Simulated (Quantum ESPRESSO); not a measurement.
# Bands by layer and vacuum level of monolayer T-MgBr2, part 4 of 4

Wanted: the bands by layer, the work function or ionisation potential, and valence spectra of monolayer T-MgBr2.

Quantum ESPRESSO 7.5; DFT, PBEsol, plane waves, ultrasoft GBRV pseudopotentials, scalar-relativistic.

So far, gap on the k-mesh (eV): step 2 (relaxation) 4.85.

## (5) Bands by layer (continued)

A(k,E), middle over k along the path and E. Zero: valence-band maximum.

Ten even steps from '_' (0.00 eV⁻¹) to '@' (0.79 eV⁻¹), each cell a mean:
```
@@@@%%##++::::--::::..______..::::::....____________==%%@@@@
______::--++++====::..______....::::::::--========**==______
----------==--..__..__________..::::::------------..____::--
------::......::::__..........__..------..________..==++==--
________________..::..________::..____..--========--________
____________________..::::::..______________________________
____________________________________________________________
____________________________________________________________
____________________________________________________________
____________________________________________________________
____________________________________________________________
____________________________________________________________
____________________________________________________________
________________________..__________________________________
............::::::::--======----::::::::::::::..::::::......
::::..::::....__..::..______............::::------......::::
____......::::::..______________..........::....::----..____
--------::::..______________________::..______________::----
==----::::----========------========----::::::::::::::::--==
__........____________......__________..::::::::::::::::..__
____________________________________________________________
____________________________________________________________
```
Columns: k along the path (Å⁻¹) from 0 to 2.60; rows upwards: E (eV) from -4.74 to 8.17.

Peaks of A(k,E) at the labelled points: for each region the eleven nearest the zero at most, each over 6 % of that point's highest, and the highest may be left out; weight and spread sum the levels within three half widths or 0.3 eV, so near peaks share levels. Peaks of the spectral function, the first 40 of 66 rows:

```
point  weight on  E (eV)  A (1/eV)  weight near the peak  rms spread of levels (eV)
    K      total   -2.96     4.155                     1                          0
    K      total   -2.44     8.125                     2                          0
    K      total    -1.8      4.16                     1                          0
    K      total   -0.66     7.886                     2                          0
    K      total    6.44     3.984                     1                          0
    K      total    8.12     7.869                     2                          0
    K        top   -2.96      1.13                 0.271                          0
    K        top   -2.44     2.283                 0.561                          0
    K        top    -1.8     1.445                  0.35                          0
    K        top   -0.66     2.409                 0.611                          0
    K        top    6.44     0.905                 0.227                          0
    K        top    8.12     1.879                 0.477                          0
    K     middle   -2.96     0.503                 0.121                          0
    K     middle   -2.44     1.139                 0.283                          0
    K     middle   -0.66     0.794                 0.201                          0
    K     middle    6.44     1.331                 0.334                          0
    K     middle    8.12     2.426                 0.617                          0
    Γ      total   -2.94     3.995                     1                          0
    Γ      total   -0.52     5.381                     3                      0.091
    Γ      total   -0.34     8.955                     3                      0.091
    Γ      total       0     8.481                     2                          0
    Γ      total    4.84     3.985                     1                          0
    Γ      total    5.96     4.051                     1                          0
    Γ      total     7.1     6.069                     2                      0.046
    Γ      total     8.1     4.097                     1                          0
    Γ        top   -2.94     0.999                  0.25                          0
    Γ        top   -0.52     1.595                 0.935                      0.089
    Γ        top   -0.34     2.891                 0.935                      0.089
    Γ        top       0     2.915                 0.691                          0
    Γ        top    4.84     1.078                  0.27                          0
    Γ        top    5.96     1.187                 0.294                          0
    Γ        top    7.14     1.654                 0.504                      0.043
    Γ        top     8.1     0.892                 0.218                          0
    Γ     middle   -2.94     1.068                 0.268                          0
    Γ     middle   -0.52     0.454                 0.216                      0.096
    Γ     middle   -0.34     0.559                 0.216                      0.096
    Γ     middle       0     0.314                  0.07                          0
    Γ     middle    4.84     0.519                 0.131                          0
    Γ     middle    5.96     0.324                  0.08                          0
    Γ     middle    7.14     0.149                 0.042                      0.039
```

States with weight above 0.08 nearest the zero at K of the zone, within the window kept, -3.4 to 8.2 eV (levels that the program groups as degenerate share a row):

```
E (eV)  weight, total  weight, top  weight, middle
 -2.97           1.00         0.27            0.12
 -2.44           2.00         0.56            0.28
 -1.80           1.00         0.35            0.02
 -0.67           2.00         0.61            0.20
  6.44           1.00         0.23            0.33
  8.11           2.00         0.48            0.62
```

States with weight above 0.08 nearest the zero at Γ of the zone, within the window kept, -3.4 to 8.2 eV (levels that the program groups as degenerate share a row):

```
E (eV)  weight, total  weight, top  weight, middle
 -2.94           1.00         0.25            0.27
 -0.53           1.00         0.28            0.09
 -0.34           2.00         0.65            0.12
  0.00           2.00         0.69            0.07
  4.84           1.00         0.27            0.13
  5.96           1.00         0.29            0.08
  7.06           1.00         0.17            0.01
  7.15           1.00         0.34            0.03
  8.10           1.00         0.22            0.02
```

States with weight above 0.08 nearest the zero at M of the zone, within the window kept, -3.4 to 8.2 eV (levels that the program groups as degenerate share a row):

```
E (eV)  weight, total  weight, top  weight, middle
 -3.44           1.00         0.27            0.13
 -2.87           1.00         0.30            0.11
 -1.24           1.00         0.30            0.14
 -1.13           1.00         0.30            0.09
 -0.62           1.00         0.28            0.12
 -0.44           1.00         0.35            0.02
  5.45           1.00         0.22            0.24
  6.72           1.00         0.27            0.16
  7.24           1.00         0.26            0.23
```

## (6) Summary of results

- ionisation potential: 7.35 eV
- electron affinity (Kohn–Sham): 2.50 eV

What this shows: The valence top of monolayer T-MgBr2 lies 7.35 eV below the vacuum and the lowest empty level 2.50 eV. The gap on the path is direct at Γ. The in-plane lattice is the parent's, not this functional's own, and band edges are sensitive to such strain. The affinity uses the Kohn–Sham gap, which is too small, so the true affinity is lower and the true ionisation potential usually higher.

Wall times in the study that this comes from, which may hold more runs than are used here (MgBr2, 3 atoms, cutoff 544.2 eV), on shared hosts:

| program | run | level | k-mesh | hardware | wall time |
| --- | --- | --- | --- | --- | --- |
| Quantum ESPRESSO's pw.x | relaxation of atoms | PBEsol+D3(BJ) | 6×6×1 | 4 MPI ranks of Intel Xeon at 2.70GHz | 1.7 min |
| Quantum ESPRESSO's pw.x | SCF | PBEsol | 12×12×1 | 4 MPI ranks of Intel Xeon at 2.70GHz | 35 s |
| Quantum ESPRESSO's pp.x and average.x | post-processing | PBEsol | 12×12×1 | 1 thread of Intel Xeon at 2.70GHz | 4.3 s |
| Quantum ESPRESSO's pw.x | bands at fixed density | PBEsol | – | 4 MPI ranks of Intel Xeon at 2.70GHz | 44 s |

Each time is that of one step. Some steps read the files of earlier runs, which need not all be listed here.

[Logs are printed without paths, hosts, clocks, repeated set-up lines and the standing remarks that a program may print on its own settings, such as how far it seeks lower states.]

[Hosts, paths, dates, database ids (printed as entryN), source tags and the programs' standing remarks are cut or masked in the printed files.]

[Maps of the electrostatic potential energy from the unnamed code leave out the sawtooth potential of an applied field or a dipole correction, so their vacuum need not be flat; work functions include it.]
